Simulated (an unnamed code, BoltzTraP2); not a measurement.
**Strain and the band edges of KI**

Aim: how do the band edges of KI move and split under small strains? The cell was relaxed beforehand at this level; its volume lies 14.4 % under that of the starting entry.

Calculated with the unnamed code; DFT LDA, scalar-relativistic, plane waves, PAW.

### Step 1. The structure

The structure is hexagonal, space group P6_3/mmc (No. 194). The conventional cell has a = 4.703 Å, b = 4.703 Å, c = 8.302 Å, α = 90.00°, β = 90.00°, γ = 120.00°. Nearest to K lie 6 I at 3.42 Å. Nearest to I lie 6 K at 3.42 Å. Farther neighbours and most contacts between anions are not listed. That group holds within 0.01 Å; judged at 0.001 Å it is Cmcm (No. 63).

Structure file:

```cif
data_structure
_symmetry_space_group_name_H-M 'P 1'
_symmetry_Int_Tables_number 1
_cell_length_a 4.7051
_cell_length_b 4.7051
_cell_length_c 8.3016
_cell_angle_alpha 90.000
_cell_angle_beta 90.000
_cell_angle_gamma 120.064
_cell_volume 159.06
loop_
_atom_site_label
_atom_site_type_symbol
_atom_site_fract_x
_atom_site_fract_y
_atom_site_fract_z
_atom_site_occupancy
K1 K 0.50000 0.50000 0.50000 1
K2 K 0.50000 0.50000 0.00000 1
I3 I 0.83307 0.16693 0.25000 1
I4 I 0.16693 0.83307 0.75000 1
```

### Step 2. Tight relaxation

The runs that follow take small differences, which need a base closer to rest than an ordinary relaxation gives.

input.yaml

```yaml
crystal:
  lattice:
    - [2.3502716058, -4.0760451277, 0.0]
    - [2.3502716058, 4.0760451277, 0.0]
    - [0.0, 0.0, 8.301589374]
  atoms:
    - { symbol: K, position: [0.5, 0.5, 0.5] }
    - { symbol: K, position: [0.5, 0.5, 0.0] }
    - { symbol: I, position: [0.8330696403, 0.1669303597, 0.25] }
    - { symbol: I, position: [0.1669303597, 0.8330696403, 0.75] }
kpoints:
  mp_grid: { grid: [6, 6, 4] }
hamiltonian:
  xc: lda
scf:
  occupations: { method: fixed }
output:
  forces: true
  stress: true
  eigenvalues: true
relax:
  adjacent_minimum: "off"
  f_tol: 0.001
  max_steps: 60
  cell: { stress_tol: 0.01 }
```

Command:

```console
$ dft run input.yaml --threads 2 --pin off --max-ram 5120MiB --backend cpu --events-out ev --progress --plain --runs-dir out
```

Numbers of over 12 decimals in the logs are rounded to 6 here.

Log:

```text
Engine: dft, aarch64-unknown-linux-gnu
Pseudopotentials: kind: paw
Pseudopotential: K, paw, valence charge 9, recommended cutoff 420 eV (normal), K.paw
Pseudopotential: I, paw, valence charge 17, recommended cutoff 420 eV (normal), I.paw
Functional definition: SPW92
  exchange = slater_x
  correlation = pw_c
Crystal: 4 atoms, lattice volume = 159.055 Å³
Basis set: ecut = 420 eV, 3069 PW (Γ)
[...]
F+E_penalty+E_count = -17710.11663026 eV   max|allowed force component| = 6.217e-5 eV/Å   (the final SCF, on the basis selected at the relaxed cell)
  cell:  # Å, volume = 158.8609 Å³
    - [2.350891, -4.074271, 0.0]
    - [2.350891, 4.074271, 0.0]
    - [0.0, 0.0, 8.292869]
  atoms:
    - { symbol: K, position: [0.5, 0.5, 0.500000] }
    - { symbol: K, position: [0.5, 0.5, 0] }
    - { symbol: I, position: [0.833241, 0.166759, 0.250000] }
    - { symbol: I, position: [0.166759, 0.833241, 0.750000] }
[key lines of the parts left out:]
SCF converged after 6 iterations
Free energy (F): -17710.116630 eV
Fermi energy:    2.973705 eV
P = ⅓ Tr σ = 0.0019 GPa (0.019 kbar)
```

The job ended after 18 s (2 threads of Arm Neoverse V2, shared host; peak memory 0.47 GiB).

Relaxation path:

```csv
step,energy less that of the first step (eV),largest force component (eV/Å),pressure (GPa),volume (Å³)
1,0.0000,0.0009,-0.02,159.06
2,0.0000,0.0005,-0.01,158.97
3,0.0000,0.0001,0.00,158.86
4*,0.0000,0.0001,0.00,158.86
```

Relaxation steps marked * repeat the geometry before them on a plane-wave basis chosen anew for their cell, so energy and pressure can jump there.

Forces are held to the 8 operations that the run works with; a distortion that breaks them can't arise in this run.

```csv
"conventional cell, symmetrised",before,after,change
a (Å),4.703,4.703,+0.0 %
b (Å),4.703,4.703,+0.0 %
c (Å),8.302,8.293,-0.1 %
volume (Å³/atom),39.76,39.72,-0.1 %
```

Numbers from this step:

- free energy: -17710.1166 eV
- pressure: 0.001918 GPa
- energy per atom: -4427.5292 eV
- volume per atom: 39.72 Å³
- VBM k: 0, 0, 0
- CBM k: 0, 0, 0
- gap on the ground-state mesh: 3.757 eV
- direct gap on the ground-state mesh: 3.757 eV

### Step 3. Effective masses

The curvature is taken from levels at small steps around each extremum, in 13 directions and at two step lengths.

input.yaml

```yaml
crystal:
  lattice:
    - [2.3508905406, -4.0742707085, 0.0]
    - [2.3508905406, 4.0742707085, 0.0]
    - [0.0, 0.0, 8.2928690607]
  atoms:
    - { symbol: K, position: [0.5, 0.5, 0.5] }
    - { symbol: K, position: [0.5, 0.5, 0.0] }
    - { symbol: I, position: [0.833240633, 0.166759367, 0.25] }
    - { symbol: I, position: [0.166759367, 0.833240633, 0.75] }
kpoints:
  mp_grid: { grid: [6, 6, 4] }
hamiltonian:
  xc: lda
scf:
  occupations: { method: gaussian, width: 0.01 }
  n_extra_bands: 10
output:
  eigenvalues: true
  eigenstates:
    kpoints:
      - [0.0, 0.0, 0.0]
      - [0.002993247, 0.002993247, 0.0]
      - [-0.005187523, 0.005187523, 0.0]
      - [0.0, 0.0, 0.010558809]
      - [-0.001551587, 0.005784678, 0.0]
      - [0.005784678, -0.001551587, 0.0]
      - [0.002116545, 0.002116545, 0.007466205]
      - [0.002116545, 0.002116545, -0.007466205]
      [... 204 more points cut here ...]
checkpoint:
  read: start.run
  write: ck
  compress: false
  write_wavefunctions: false
  write_every: 100000
```

Log:

```text
[...]
Crystal: 4 atoms, lattice volume = 158.861 Å³
Basis set: ecut = 420 eV, 3069 PW (Γ)
Bands: 36, of which v1, the nominal top of the filled ones, is band 26 counted from 1 (25 counted from 0)
Symmetry: 8 space group operations
[...]
k-points: 39 of 144
[...]
--- Band table (eV; the first three rows and the last of 39) ---
  k-point 0: bands = [... 22 lower, 2.5983, 2.7329, 2.9720, 2.9737, 6.7308, 8.2882, 8.3706, 9.4462, ... 6 higher]
  k-point 1: bands = [... 22 lower, 2.6468, 2.6485, 2.9116, 2.9133, 7.1663, 8.2958, 8.4779, 9.5700, ... 6 higher]
  k-point 2: bands = [... 22 lower, 2.7742, 2.7742, 2.7759, 2.7759, 7.9282, 7.9282, 9.1365, 9.1365, ... 6 higher]
  k-point 38: bands = [... 22 lower, 2.3079, 2.3079, 2.5166, 2.5166, 8.2836, 8.2836, 8.4920, 8.4920, ... 6 higher]
[key lines of the parts left out:]
SCF converged after 3 iterations
Free energy (F): -17710.116630 eV
Fermi energy:    4.852275 eV
```

Wall time 21 s (2 threads); peak memory 0.75 GiB; 42 s of CPU time.

This step gave:

```yaml
gap: 3.757 eV
least_direct_gap_at_the_extrema: 3.757 eV
```

Principal masses from central differences at 0.008 and 0.03 1/Å; none where several bands meet, where no mass tensor could be fitted or where the gap at the point is too small for a parabola. Band extrema:

```csv
band,point,k1,k2,k3,valleys in the zone,degeneracy,E - E_VBM (eV),direct gap there (eV),m1 (m_e),m2 (m_e),m3 (m_e),DOS mass of one valley (m_e),conductivity mass (m_e),non-parabolicity (1/eV)
conduction,Γ,0,0,0,1,1,3.757,3.757,0.275,0.311,0.311,0.299,0.298,-
conduction,S,0,-0.5,0,2,1,4.689,5.11,0.291,0.739,0.98,0.595,0.516,-
conduction,Y,-0.5,-0.5,0,1,1,4.69,5.109,0.291,0.74,0.979,0.595,0.516,-
valence,Γ,0,0,0,1,2,0,3.757,-,-,-,-,-,-
```

The refined gap is 3.757 eV, within a few meV of the value on the ground-state mesh. Spin–orbit coupling is left out, and with these heavy atoms it can move the edges and change the masses.

### Step 4. Strained cell: uniform, +0.5 %

Uniform scaling of the cell gives the volume potentials and the stiffness against it.

The cell differs from the one that the last finished run ended in (a 4.704 → 4.727 Å, b 4.704 → 4.727 Å, c 8.293 → 8.334 Å).

input.yaml

```yaml
crystal:
  lattice:
    - [2.3626449933, -4.094642062, 0.0]
    - [2.3626449933, 4.094642062, 0.0]
    - [0.0, 0.0, 8.334333406]
  atoms:
    - { symbol: K, position: [0.5, 0.5, 0.5] }
    - { symbol: K, position: [0.5, 0.5, 0.0] }
    - { symbol: I, position: [0.833240633, 0.166759367, 0.25] }
    - { symbol: I, position: [0.166759367, 0.833240633, 0.75] }
kpoints:
  mp_grid: { grid: [4, 4, 2] }
hamiltonian:
  xc: lda
scf:
  occupations: { method: gaussian, width: 0.01 }
  n_extra_bands: 8
output:
  forces: true
  stress: true
  eigenvalues: true
  eigenstates: { kpoints: [[0.0, 0.0, 0.0], [0.0, 0.0, 0.0]] }
  write_potential: true
  volumetric_format: npy
relax:
  adjacent_minimum: "off"
  f_tol: 0.002
  max_steps: 30
```

Log:

```text
[...]
--- Relaxed structure (2 steps of the walk, 2 accepted, 0 SCFs on fresh bases) ---
  F+E_penalty+E_count = -17710.11199318 eV   max|allowed force component| = 8.994e-5 eV/Å
  atoms:
    - { symbol: K, position: [0.500000, 0.500000, 0.5] }
    - { symbol: K, position: [0.500000, 0.500000, 0.0] }
    - { symbol: I, position: [0.833240633, 0.166759367, 0.25] }
    - { symbol: I, position: [0.166759367, 0.833240633, 0.75] }
[key lines of the parts left out:]
SCF converged after 3 iterations
Free energy (F): -17710.111993 eV
Fermi energy:    4.700083 eV
P = ⅓ Tr σ = -0.2187 GPa (-2.187 kbar)
```

It took 3.8 s on 2 threads; peak memory 0.4 GiB; 7.2 s of CPU time.

Hardly anything moved in the relaxation; the energy changed by under 0.2 meV an atom.

A gap read on the k-mesh alone can miss the band edges.

From the run's Fermi level; bands 1 to 26 are filled. Levels at the listed points:

```csv
k1,k2,k3,band 24 (eV),band 25 (eV),band 26 (eV),band 27 (eV),band 28 (eV),band 29 (eV)
0,0,0,-2.097,-1.861,-1.859,1.859,3.474,3.52
0,0,0,-2.097,-1.861,-1.859,1.859,3.474,3.52
```

The pressure is -0.22 GPa.

### Step 5. Strained cell: uniform, -0.5 %

The opposite sign, so that central differences cancel the even orders.

The cell differs from the one that the last finished run ended in (a 4.727 → 4.680 Å, b 4.727 → 4.680 Å, c 8.334 → 8.251 Å).

Edit input.yaml of step 4 so:

```diff
@@ -2,5 +2,5 @@
   lattice:
-    - [2.3626449933, -4.094642062, 0.0]
-    - [2.3626449933, 4.094642062, 0.0]
-    - [0.0, 0.0, 8.334333406]
+    - [2.3391360879, -4.0538993549, 0.0]
+    - [2.3391360879, 4.0538993549, 0.0]
+    - [0.0, 0.0, 8.2514047154]
   atoms:
```

Log:

```text
[...]
Crystal: 4 atoms, lattice volume = 156.490 Å³
Basis set: ecut = 420 eV, 3069 PW (Γ)
Bands: 34, of which v1, the nominal top of the filled ones, is band 26 counted from 1 (25 counted from 0)
Symmetry: 8 space group operations
[...]
k-points: 14 of 32
[...]
--- Relaxed structure (2 steps of the walk, 2 accepted, 0 SCFs on fresh bases) ---
  F+E_penalty+E_count = -17710.11154670 eV   max|allowed force component| = 3.925e-5 eV/Å
  atoms:
    - { symbol: K, position: [0.5, 0.5, 0.500000] }
    - { symbol: K, position: [0.5, 0.5, 0.0] }
    - { symbol: I, position: [0.833240633, 0.166759, 0.250000] }
    - { symbol: I, position: [0.166759, 0.833240633, 0.750000] }
[key lines of the parts left out:]
SCF converged after 3 iterations
Free energy (F): -17710.111547 eV
Fermi energy:    5.010204 eV
P = ⅓ Tr σ = 0.2636 GPa (2.636 kbar)
```

The job ended after 4.9 s (2 threads; peak memory 0.39 GiB; 9.3 s of CPU time).

Hardly anything moved in the relaxation; the energy changed by under 0.2 meV an atom.

From the run's Fermi level; bands 1 to 26 are filled. Levels at the listed points:

```csv
k1,k2,k3,band 24 (eV),band 25 (eV),band 26 (eV),band 27 (eV),band 28 (eV),band 29 (eV)
0,0,0,-2.141,-1.899,-1.897,1.897,3.395,3.515
0,0,0,-2.141,-1.899,-1.897,1.897,3.395,3.515
```

The pressure is 0.26 GPa.

### Step 6. Strained cell: along x, +0.5 %

A stretch along x gives the potentials and stresses for that axis.

The cell differs from the one that the last finished run ended in (a 4.680 → 4.710 Å, b 4.680 → 4.710 Å, c 8.251 → 8.293 Å, γ 120.0 → 119.8°).

Edit input.yaml of step 5 so:

```diff
@@ -2,5 +2,5 @@
   lattice:
-    - [2.3391360879, -4.0538993549, 0.0]
-    - [2.3391360879, 4.0538993549, 0.0]
-    - [0.0, 0.0, 8.2514047154]
+    - [2.3626449933, -4.0742707085, 0.0]
+    - [2.3626449933, 4.0742707085, 0.0]
+    - [0.0, 0.0, 8.2928690607]
   atoms:
```

Log:

```text
[...]
Crystal: 4 atoms, lattice volume = 159.655 Å³
Basis set: ecut = 420 eV, 3089 PW (Γ)
Bands: 34, of which v1, the nominal top of the filled ones, is band 26 counted from 1 (25 counted from 0)
Symmetry: 8 space group operations
[...]
k-points: 14 of 32
[...]
--- Relaxed structure (3 steps of the walk, 3 accepted, 0 SCFs on fresh bases) ---
  F+E_penalty+E_count = -17710.11341151 eV   max|allowed force component| = 2.951e-4 eV/Å
  atoms:
    - { symbol: K, position: [0.5, 0.5, 0.500000] }
    - { symbol: K, position: [0.5, 0.5, 0.0] }
    - { symbol: I, position: [0.833949, 0.166051, 0.250000] }
    - { symbol: I, position: [0.166051, 0.833949, 0.750000] }
[key lines of the parts left out:]
SCF converged after 4 iterations
Free energy (F): -17710.113412 eV
Fermi energy:    4.803502 eV
P = ⅓ Tr σ = -0.0634 GPa (-0.634 kbar)
```

It took 7.5 s on 2 threads; peak memory 0.4 GiB.

Relaxation path:

```csv
step,energy less that of the first step (eV),largest force component (eV/Å)
1,0.0000,0.0086
2,0.0000,0.0043
3,-0.0001,0.0003
```

The run keeps the 8 symmetry operations that it works with, so distortions that break them were not tested.

Final coordinates:

```xyz
4
Lattice="2.3626 -4.0743 0.0000 2.3626 4.0743 0.0000 0.0000 0.0000 8.2929" Properties=species:S:1:pos:R:3 pbc="T T T"
K     2.3626    0.0000    4.1464
K     2.3626    0.0000    0.0000
I     2.3626   -2.7212    2.0732
I     2.3626    2.7212    6.2197
```

From the run's Fermi level; bands 1 to 26 are filled. Levels at the listed points:

```csv
k1,k2,k3,band 24 (eV),band 25 (eV),band 26 (eV),band 27 (eV),band 28 (eV),band 29 (eV)
0,0,0,-2.108,-1.884,-1.872,1.872,3.449,3.513
0,0,0,-2.108,-1.884,-1.872,1.872,3.449,3.513
```

First to last step the energy falls by 0.000 eV; the largest move, 0.006 Å, is that of I3 and 1 other atom alike.

### Step 7. Strained cell: along x, -0.5 %

The opposite sign, so that central differences cancel the even orders.

The cell differs from the one that the last finished run ended in (a 4.710 → 4.698 Å, b 4.710 → 4.698 Å, γ 119.8 → 120.3°).

Edit input.yaml of step 6 so:

```diff
@@ -2,4 +2,4 @@
   lattice:
-    - [2.3626449933, -4.0742707085, 0.0]
-    - [2.3626449933, 4.0742707085, 0.0]
+    - [2.3391360879, -4.0742707085, 0.0]
+    - [2.3391360879, 4.0742707085, 0.0]
     - [0.0, 0.0, 8.2928690607]
```

Log:

```text
[...]
Crystal: 4 atoms, lattice volume = 158.067 Å³
Basis set: ecut = 420 eV, 3069 PW (Γ)
Bands: 34, of which v1, the nominal top of the filled ones, is band 26 counted from 1 (25 counted from 0)
Symmetry: 8 space group operations
[...]
k-points: 14 of 32
[...]
--- Relaxed structure (3 steps of the walk, 3 accepted, 0 SCFs on fresh bases) ---
  F+E_penalty+E_count = -17710.11318775 eV   max|allowed force component| = 3.542e-4 eV/Å
  atoms:
    - { symbol: K, position: [0.5, 0.5, 0.500000] }
    - { symbol: K, position: [0.5, 0.5, 0] }
    - { symbol: I, position: [0.832536, 0.167464, 0.250000] }
    - { symbol: I, position: [0.167464, 0.832536, 0.750000] }
[key lines of the parts left out:]
SCF converged after 4 iterations
Free energy (F): -17710.113188 eV
Fermi energy:    4.909853 eV
P = ⅓ Tr σ = 0.0911 GPa (0.911 kbar)
```

Run time: 7 s. Hardware: 2 threads; peak memory 0.4 GiB; 13 s of CPU time.

The steps of the relaxation:

```csv
step,energy less that of the first step (eV),largest force component (eV/Å)
1,0.0000,0.0089
2,0.0000,0.0044
3,-0.0001,0.0004
```

Forces are held to the 8 operations that the run works with; a distortion that breaks them can't arise in this run.

The relaxed structure:

```cif
data_structure
_symmetry_space_group_name_H-M 'P 1'
_symmetry_Int_Tables_number 1
_cell_length_a 4.6980
_cell_length_b 4.6980
_cell_length_c 8.2929
_cell_angle_alpha 90.000
_cell_angle_beta 90.000
_cell_angle_gamma 120.278
_cell_volume 158.07
loop_
_atom_site_label
_atom_site_type_symbol
_atom_site_fract_x
_atom_site_fract_y
_atom_site_fract_z
_atom_site_occupancy
K1 K 0.50000 0.50000 0.50000 1
K2 K 0.50000 0.50000 0.00000 1
I3 I 0.83254 0.16746 0.25000 1
I4 I 0.16746 0.83254 0.75000 1
```

From the run's Fermi level; bands 1 to 26 are filled. Levels at the listed points:

```csv
k1,k2,k3,band 24 (eV),band 25 (eV),band 26 (eV),band 27 (eV),band 28 (eV),band 29 (eV)
0,0,0,-2.135,-1.894,-1.878,1.878,3.415,3.516
0,0,0,-2.135,-1.894,-1.878,1.878,3.415,3.516
```

### Step 8. Strained cell: along y, +0.5 %

A stretch along y gives the potentials and stresses for that axis.

The cell differs from the one that the last finished run ended in (a 4.698 → 4.722 Å, b 4.698 → 4.722 Å).

Edit input.yaml of step 7 so:

```diff
@@ -2,4 +2,4 @@
   lattice:
-    - [2.3391360879, -4.0742707085, 0.0]
-    - [2.3391360879, 4.0742707085, 0.0]
+    - [2.3508905406, -4.094642062, 0.0]
+    - [2.3508905406, 4.094642062, 0.0]
     - [0.0, 0.0, 8.2928690607]
```

Log:

```text
[...]
Crystal: 4 atoms, lattice volume = 159.655 Å³
Basis set: ecut = 420 eV, 3085 PW (Γ)
Bands: 34, of which v1, the nominal top of the filled ones, is band 26 counted from 1 (25 counted from 0)
Symmetry: 8 space group operations
[...]
k-points: 14 of 32
[...]
k-point 13: bands = [... 22 lower, 2.2703, 2.2703, 2.4860, 2.4860, 8.2449, 8.2449, 8.4492, 8.4492, ... 4 higher]
--- Relaxed structure (3 steps of the walk, 3 accepted, 0 SCFs on fresh bases) ---
  F+E_penalty+E_count = -17710.11339087 eV   max|allowed force component| = 3.487e-5 eV/Å
  atoms:
    - { symbol: K, position: [0.5, 0.5, 0.5] }
    - { symbol: K, position: [0.5, 0.5, 0] }
    - { symbol: I, position: [0.832531, 0.167469, 0.25] }
    - { symbol: I, position: [0.167469, 0.832531, 0.75] }
[key lines of the parts left out:]
SCF converged after 4 iterations
Free energy (F): -17710.113391 eV
Fermi energy:    4.804415 eV
P = ⅓ Tr σ = -0.0635 GPa (-0.635 kbar)
```

Elapsed: 5.8 s, on 2 threads; peak memory 0.4 GiB; 11 s of CPU time.

From the run's Fermi level; bands 1 to 26 are filled. Levels at the listed points:

```csv
k1,k2,k3,band 24 (eV),band 25 (eV),band 26 (eV),band 27 (eV),band 28 (eV),band 29 (eV)
0,0,0,-2.109,-1.887,-1.871,1.871,3.448,3.512
0,0,0,-2.109,-1.887,-1.871,1.871,3.448,3.512
```

### Step 9. Strained cell: along y, -0.5 %

The same strain reversed: the difference of the two runs gives the linear term.

The cell differs from the one that the last finished run ended in (a 4.722 → 4.686 Å, b 4.722 → 4.686 Å, γ 120.3 → 119.8°).

Edit input.yaml of step 8 so:

```diff
@@ -2,4 +2,4 @@
   lattice:
-    - [2.3508905406, -4.094642062, 0.0]
-    - [2.3508905406, 4.094642062, 0.0]
+    - [2.3508905406, -4.0538993549, 0.0]
+    - [2.3508905406, 4.0538993549, 0.0]
     - [0.0, 0.0, 8.2928690607]
```

Log:

```text
[...]
Crystal: 4 atoms, lattice volume = 158.067 Å³
Basis set: ecut = 420 eV, 3069 PW (Γ)
Bands: 34, of which v1, the nominal top of the filled ones, is band 26 counted from 1 (25 counted from 0)
Symmetry: 8 space group operations
[...]
k-points: 14 of 32
[...]
--- Relaxed structure (3 steps of the walk, 3 accepted, 0 SCFs on fresh bases) ---
  F+E_penalty+E_count = -17710.11320552 eV   max|allowed force component| = 3.243e-4 eV/Å
  atoms:
    - { symbol: K, position: [0.5, 0.5, 0.500000] }
    - { symbol: K, position: [0.5, 0.5, 0] }
    - { symbol: I, position: [0.833966, 0.166034, 0.250000] }
    - { symbol: I, position: [0.166034, 0.833966, 0.750000] }
[key lines of the parts left out:]
SCF converged after 4 iterations
Free energy (F): -17710.113206 eV
Fermi energy:    4.908944 eV
P = ⅓ Tr σ = 0.0912 GPa (0.912 kbar)
```

The job ended after 7 s (2 threads; peak memory 0.4 GiB).

From the run's Fermi level; bands 1 to 26 are filled. Levels at the listed points:

```csv
k1,k2,k3,band 24 (eV),band 25 (eV),band 26 (eV),band 27 (eV),band 28 (eV),band 29 (eV)
0,0,0,-2.135,-1.891,-1.879,1.879,3.416,3.517
0,0,0,-2.135,-1.891,-1.879,1.879,3.416,3.517
```

(Part 1 of 2 ends here.)

[Launcher and loader lines and one remark on files are left out of these logs.]

[Logs are printed without paths, hosts, clocks, repeated set-up lines and the standing remarks that a program may print on its own settings, such as how far it seeks lower states.]

[Hosts, paths, dates, database ids (printed as entryN), source tags and the programs' standing remarks are cut or masked in the printed files.]
